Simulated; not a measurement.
# The self-interstitial O_i (8-fold void) in Al2O3 (R-3c) at charge 0, part 2 of 2

Aim: the structure, spin and electronic states of O_i (8-fold void) in Al2O3 (R-3c) with charge 0. The model is a cell of 80 host atoms with 1 O put in.

Plane-wave PAW DFT, PBEsol; relaxation and single points of a defect supercell.

So far: Set-up; Relaxation, PBEsol.

**2. Relaxation, PBEsol (continued)**

Level of this step: plane-wave PAW DFT, PBEsol; relaxation of all atoms of a defect supercell.

Relaxation path:

| step | energy less that of the first step (eV) | largest force component (eV/Å) |
| --- | --- | --- |
| 1 | 0.0000 | 3.3158 |
| 2 | -2.8453 | 1.4232 |
| 3 | -3.8191 | 0.8167 |
| 4 | -3.9096 | 0.0552 |
| 5 | -3.9096 | 0.0548 |
| 6 | -3.9116 | 0.0249 |
| 7 | -3.9122 | 0.0190 |
| 8 | -3.9745 | 1.0882 |
| 9 | -3.9662 | 0.4020 |
| 10 | -4.1728 | 1.0141 |
| 11 | -4.4259 | 1.3080 |
| 12 | -4.7015 | 1.3592 |
| 13 | -4.8841 | 3.7620 |
| 14 | -5.4262 | 2.5069 |
| 15 | -5.8680 | 0.8016 |
| 16 | -5.9721 | 0.3453 |
| 17 | -6.0271 | 0.8087 |
| 18 | -6.0628 | 1.3660 |
| 19 | -6.3444 | 0.5724 |
| 20 | -6.3807 | 0.1393 |
| 21 | -6.3822 | 0.0182 |
| 22 | -6.3822 | 0.0182 |

Relaxation step 9 was tried and not accepted.

The atoms that moved most (Å, from the sites as typed, ahead of the random displacement, the mean shift of all atoms taken out):

| atom | dx | dy | dz | length |
| --- | --- | --- | --- | --- |
| O81 | -0.302 | 1.179 | -0.582 | 1.349 |
| O36 | -0.519 | 0.155 | -0.476 | 0.721 |
| Al12 | 0.083 | -0.108 | -0.015 | 0.137 |
| O75 | 0.074 | -0.002 | 0.105 | 0.129 |
| Al31 | -0.104 | 0.001 | 0.042 | 0.113 |
| Al74 | 0.068 | -0.005 | 0.082 | 0.106 |
| O59 | 0.088 | -0.056 | -0.004 | 0.104 |
| O28 | -0.051 | -0.040 | 0.074 | 0.098 |

The largest force component ends at 0.0182 eV/Å, within the tolerance of 0.02 eV/Å. The energy fell by 6.38 eV, counted from the randomly displaced start.

Neighbours of O81 at the end:

| atom | distance (Å) |
| --- | --- |
| O36 | 1.463 |
| Al12 | 1.861 |
| Al74 | 1.919 |
| O75 | 2.219 |
| Al31 | 2.234 |
| O60 | 2.455 |
| O28 | 2.459 |
| O59 | 2.467 |

Among the atoms that came to bonding distance: O36–O81 1.46 Å (from 2.04).

**3. Single point on the relaxed structure**

Defect states can disperse in a cell of this size, so the energy is taken again at a 2×2×2 shifted mesh, on the relaxed structure. This run also reports how far each state near the gap is spread.

The sampling is now a 2×2×2 shifted mesh.

The input, q0.point/input.yaml:

```yaml
crystal:
  checkpoint: "../q0.relax_smeared.run"
  host: checkpoint
basis:
  ecutwfc: 420
  xc_grid: 2
hamiltonian:
  xc: pbesol
kpoints:
  mp_grid: { grid: [2, 2, 2], shift: [0.5, 0.5, 0.5] }
scf:
  occupations: { method: fermi_dirac, width: 0.01 }
  max_iter: 80
output:
  forces: true
  eigenvalues: true
  charged_corrections:
    epsilon: [3.3, 3.3, 3.26]
    static_epsilon: [9.72, 9.72, 11.81]
    defect_position: [0.494839, 0.495925, 0.009237]
  eigenstates: { localisation: true }
  populations: true
  band_densities: [{ bands: [v1, v1] }, { bands: [c1, c1] }]
  write_density: true
  write_potential: true
  volumetric_format: npy
checkpoint:
  read: "../q0.relax_smeared.run"
  write: "../q0.point.run"
  compress: false
  write_wavefunctions: false
  write_every: 100000
```

Launch:

```sh
dft run input.yaml --threads 8 --pin off --max-ram 22609MiB --backend cpu --events-out ev --progress --plain --runs-dir out
```

Numbers of over 12 decimals in the logs are rounded to 6 here.

Output:

```text
[...]
crystal.checkpoint: the structure is that of <dir>, a `relax` run, at its step 22: its result, under pbesol at a charge of 0 e; 81 atoms read, 0 with a starting moment; crystal.structure_sha256 for this input is
[...]
Crystal: 81 atoms, lattice volume = 684.980 Å³
Basis set: ecut = 420 eV, 13367 PW (Γ), exchange–correlation on 144×144×144 points (8 copies of the dense FFT grid, shifted against one another)
Bands: 276, of which v1, the nominal top of the filled ones, is band 195 counted from 1 (194 counted from 0)
Symmetry: 1 space group operations
[...]
k-points: 4 of 8 (time reversal used)
[...]
SCF iter   6: F=-44385.512878 eV  HF=-44385.512878 eV  |F-HF|=7.57e-10  |Δ(HF+E_count)|=   3.41e-9  Δρ=5.75e-7  dr2=1.58e-9  ethr=3.08e-12  ⟨swp⟩=11.2  Hψ=7108  notcnv=0
SCF 1 converged in 6 iterations: F = -44385.512878 eV  dr2 = 1.58e-9
[...]
SCF converged after 6 iterations
Free energy (F): -44385.512878 eV
[...]
Internal energy: -44385.512878 eV  (E = F + TS)
E sigma→0 (E₀):  -44385.512878 eV
Fermi energy:    10.739023 eV
[...]
--- Forces (eV/Å), atoms counted from 1 ---
  atom   1  Al     0.00154385     0.00293709     0.00408387
  atom   2  Al     0.00064642    -0.00167769    -0.00336376
  [... 7 atoms left out ...]
  atom  10  O     -0.00566407    -0.00114703    -0.00089267
  [... 1 atom left out ...]
  atom  12  Al     0.00302690     0.00351181    -0.00575799
  [... 15 atoms left out ...]
  atom  28  O     -0.00262733     0.00590768     0.00224250
  [... 7 atoms left out ...]
  atom  36  O     -0.00843200     0.00667896    -0.04557005
  [... 10 atoms left out ...]
  atom  47  O     -0.00264561    -0.00890829     0.00078607
  [... 11 atoms left out ...]
  atom  59  O      0.00063455    -0.02568736    -0.00605113
  [... 3 atoms left out ...]
  atom  63  Al    -0.00653538    -0.00375985     0.00663238
  [... 11 atoms left out ...]
  atom  75  O      0.01509387     0.00399540     0.00424490
  [... 5 atoms left out ...]
  atom  81  O      0.01440979    -0.00883316     0.04446062
  max |Σ_I F_I| component: 1.96e-6 eV/Å
--- Band table (eV) ---
[...]
[... further k-points left out ...]
--- Löwdin populations: 81 sites ---
  site symbol       q [e]
     0     Al      1.7346
     1     Al      1.7364
  [... 7 atoms left out ...]
     9      O      6.7801
  [... 1 atom left out ...]
    11     Al      1.7230
  [... 15 atoms left out ...]
    27      O      6.7774
  [... 7 atoms left out ...]
    35      O      6.3987
  [... 10 atoms left out ...]
    46      O      6.7765
  [... 11 atoms left out ...]
    58      O      6.7846
  [... 3 atoms left out ...]
    62     Al      1.7345
  [... 11 atoms left out ...]
    74      O      6.7743
  [... 5 atoms left out ...]
    80      O      6.3988
  spilling = 0.008085 (of n_electrons = 390.000000)
--- Band densities, each state counted as filled ---
  window                                       electrons  max residual (eV)  cut levels
  bands: [v1, v1]                               2.000000             3.5e-9           0
  bands: [c1, c1]                               2.000000             2.4e-5           0
```

Run time: 36 s. Hardware: 8 threads of Arm Neoverse V2, shared host; peak memory 3.7 GiB.

The column dr2 measures how far the density is from self-consistency, as an energy; F and HF (Harris–Foulkes) agree once it is small.

Under PBEsol at a 2×2×2 shifted mesh the largest force component on this structure is 0.05 eV/Å.

From eigenstates.tsv, first k-point; energies on the run's zero. The participation number counts the atoms that a state is spread over, of 81; bands count from 0.

| spin | band | energy (eV) | occupation | participation | largest share on | share |
| --- | --- | --- | --- | --- | --- | --- |
| both | 189 | 7.428 | 2.00 | 43.2 | O40 | 0.04 |
| both | 190 | 7.449 | 2.00 | 44.3 | O7 | 0.04 |
| both | 191 | 7.607 | 2.00 | 50.3 | O46 | 0.03 |
| both | 192 | 7.621 | 2.00 | 49.4 | O38 | 0.03 |
| both | 193 | 8.087 | 2.00 | 6.6 | O81 | 0.25 |
| both | 194 | 8.216 | 2.00 | 5.7 | O36 | 0.28 |
| both | 195 | 13.251 | 0.00 | 2.8 | O36 | 0.42 |
| both | 196 | 14.059 | 0.00 | 79.9 | O57 | 0.02 |
| both | 197 | 15.529 | 0.00 | 78.4 | Al73 | 0.02 |
| both | 198 | 16.451 | 0.00 | 51.2 | Al12 | 0.04 |
| both | 199 | 16.578 | 0.00 | 64.2 | Al52 | 0.03 |

Under PBEsol at the first k-point of a 2×2×2 shifted mesh, the highest filled state is spread over 6 of 81 atoms, and the lowest empty one, 5.03 eV above it, is spread over 3 of 81 atoms.

Löwdin populations of the atoms near the centre, and their excess over far atoms of the same element, which can also hold differences between inequivalent host sites (the log counts sites from 0):

| atom | distance from the centre (Å) | electrons | excess |
| --- | --- | --- | --- |
| O81 | 1.35 | 6.399 | -0.381 |
| O47 | 1.94 | 6.776 | -0.003 |
| Al12 | 1.94 | 1.723 | -0.011 |
| Al63 | 1.95 | 1.735 | 0.001 |
| O10 | 1.95 | 6.780 | 0.001 |
| O59 | 2.06 | 6.785 | 0.005 |
| O28 | 2.07 | 6.777 | -0.002 |
| O75 | 2.14 | 6.774 | -0.005 |

Smooth density of the highest filled band in the ac plane at fractional y = 0.496, through the centre, with atoms of O within 0.45 Å of it.

Ten steps, logarithmic in the rise over the least value, from '_' (0.00 Å⁻³) to '@' (0.18 Å⁻³), each cell a mean:
```
__..--++**++::::..____::==****==--........::::..__________
____::++##@@##**++::__..==**##**--....----==++==::________
____..--**@@@@%%%%++..__..--++====--..::++++**++--..______
______..--++****##**--____..::++####++::::==------::______
__________::::..--==--____..::==##%%##==....::..__________
__________________....________..==++++==..__....__________
__________________________________......::--::..__________
____________________________________..--**%%**::__________
____________________________________..--**@@%%==__________
________________..____________________..--++++++==..______
____________________________________________..==++--..____
______________________________________________::----::..__
________________________________________________::::::..__
____________..____________________________________________
____________..__________________________....______________
______________....________________________________________
__________________________________________________________
________....______________________________________________
______..::--::..__________________________________________
______..::--++--__________________________......__________
________..::====++==..__________________....::::__________
______________==####--____________________::::..__________
__......______..++**==____....______________....__________
__..::----..____..::....------::..________________________
```
Columns run along a (10.3 Å), rows up along c (10.3 Å). Atoms in or near the plane, at fractional coordinates: O at (0.28, 0.13), O at (0.28, 0.63), O at (0.22, 0.38), O at (0.22, 0.88), O at (0.78, 0.13), O at (0.78, 0.63), O at (0.72, 0.38), O at (0.73, 0.88).

Smooth density of the lowest empty band in the ac plane at fractional y = 0.496, through the centre, with atoms of O within 0.45 Å of it.

Ten steps, logarithmic in the rise over the least value, from '_' (0.00 Å⁻³) to '@' (0.21 Å⁻³), each cell a mean:
```
__________..____________..--**####++..::--....::....______
__________..::________..::::++@@@@##====##++--==--::..____
____________....________::====##@@@@##--####++++==--::____
______________....________--++++##%%##++--++==--==--::..__
____________________________::==----++==::....__::::::..__
________________________________....__::::..______......__
__________________________________________________________
__________________________________________________________
__________________________________________________________
__________________________________________________________
__________________________________________________________
__________________________________________________________
__________________________________________________________
__________________________________________________________
__________________________________________________________
__________________________________________________________
__________________________________________________________
__________________________________________________________
__________________________________________________________
__________________________________________________________
__________________________________________________________
________________________..::::....__________....__________
________________________::------::..______________________
________________________..==++++==--______________________
```
Columns run along a (10.3 Å), rows up along c (10.3 Å). Atoms in or near the plane, at fractional coordinates: O at (0.28, 0.13), O at (0.28, 0.63), O at (0.22, 0.38), O at (0.22, 0.88), O at (0.78, 0.13), O at (0.78, 0.63), O at (0.72, 0.38), O at (0.73, 0.88).

Valence density in the ac plane at fractional y = 0.496, through the centre, with atoms of O within 0.45 Å of it. It is the smooth field of the valence electrons, not physical close to the nuclei.

Values in e/Å³, 13 rows by 16 columns, each cell a mean:
```
0.1 0.2 1.2 2.4 0.7 0.2 0.2 0.4 0.4 0.2 0.7 2.2 1.0 0.3 0.2 0.1
0.3 0.1 0.7 4.3 3.3 0.5 0.2 0.4 1.3 0.7 0.4 3.0 4.3 0.9 0.2 0.3
0.3 0.2 0.1 0.5 0.9 0.4 0.2 0.2 0.4 0.5 0.2 0.3 0.9 0.5 0.2 0.2
0.3 0.2 0.2 0.6 0.4 0.2 0.2 0.3 0.3 0.1 0.3 0.6 0.5 0.2 0.2 0.3
0.4 0.2 0.3 2.2 4.3 1.0 0.1 0.2 0.4 0.2 0.3 2.3 4.4 1.0 0.1 0.2
0.1 0.2 0.2 0.6 2.7 1.9 0.3 0.1 0.1 0.2 0.2 0.6 2.7 1.8 0.2 0.1
0.0 0.1 0.5 0.6 0.3 0.4 0.2 0.1 0.0 0.1 0.5 0.6 0.3 0.4 0.2 0.1
0.1 0.1 0.8 4.0 2.2 0.3 0.1 0.2 0.1 0.1 0.8 3.9 2.2 0.3 0.1 0.2
0.4 0.1 0.2 1.5 2.6 0.7 0.2 0.3 0.4 0.1 0.2 1.6 2.7 0.7 0.2 0.3
0.3 0.2 0.2 0.3 0.3 0.2 0.2 0.2 0.3 0.2 0.2 0.3 0.3 0.2 0.2 0.2
0.4 0.2 0.4 1.7 1.7 0.3 0.1 0.3 0.4 0.2 0.3 1.6 1.8 0.3 0.1 0.3
0.3 0.2 0.2 1.6 4.8 1.7 0.2 0.1 0.3 0.2 0.2 1.5 4.9 2.0 0.2 0.1
0.1 0.2 0.3 0.3 0.7 0.9 0.2 0.1 0.1 0.1 0.3 0.3 0.7 0.9 0.3 0.1
```
Columns run along a (10.3 Å), rows up along c (10.3 Å). Atoms in or near the plane, at fractional coordinates: O at (0.28, 0.13), O at (0.28, 0.63), O at (0.22, 0.38), O at (0.22, 0.88), O at (0.78, 0.13), O at (0.78, 0.63), O at (0.72, 0.38), O at (0.73, 0.88).

From the caveats of place-levels on the PBEsol run of this state at a 2×2×2 shifted mesh, each cut to its opening words:

- charge 0: the far atoms show a dipole or second moment of the defect's charge, for which the correction takes or leaves out 0.062 eV: further moments aren't read, and [...]
- charge 0: its displacements don't fall off away from the defect: farther atoms stand 0.013 Å off the host's places

**4. Outcome**

```yaml
charge: 0
total_moment: none, the run has no spin polarisation
energy_gained_in_the_first_finished_relaxation_of_this_state_as_set_up: 6.38 eV, from the start as set up
largest_displacement_from_the_places_given_at_the_start: 1.35 Å
neighbours_of_o81: O 1.46, Al 1.86, Al 1.92, O 2.22, Al 2.23, O 2.46, O 2.46, O 2.47 Å
highest_filled_state_at_the_first_k_point: spread over 6 of 81 atoms
lowest_empty_state_at_the_first_k_point: 5.03 eV above it, spread over 3 of 81 atoms
```

What this shows: At charge 0 the cell relaxes by 6.38 eV from its start (a figure that depends in part on that start) in its first finished relaxation; after the last one (PBEsol) atoms stand up to 1.35 Å from the places given at the start; at the first k-point the highest filled state is spread over 6 of 81 atoms and the lowest empty one lies 5.03 eV above it. place-levels (PBEsol) holds charge 0 at 0 μB (lowest) and 2 μB (1.77 eV over the lowest), and puts (+1/0) at 0.37 eV and (0/−1) at 4.07 eV (no change of the lowest state) above the valence top, with a gap of 6.03 eV. The energy fell by 6.382 eV from the randomly displaced start; against the sites as typed, O81 ends farthest off, by 1.35 Å, once the mean shift is taken out. O81 ends 1.35 Å from where it was put, so the defect's name tells the start alone. Fixed occupations did not converge here, and a width of 0.01 eV did. Limits: PBEsol makes the gap too small and tends to spread out bound carriers.

[Logs are printed without paths, hosts, clocks, repeated set-up lines and the standing remarks that a program may print on its own settings, such as how far it seeks lower states.]

[Hosts, paths, dates, database ids (printed as entryN), source tags and the programs' standing remarks are cut or masked in the printed files.]

[A defect's name tells the site on which it was built; relaxed atoms can leave that site.]

[For some hosts the program warned that the k-mesh of the response run may be too coarse for force constants and the static dielectric constant; such warnings are not shown here.]
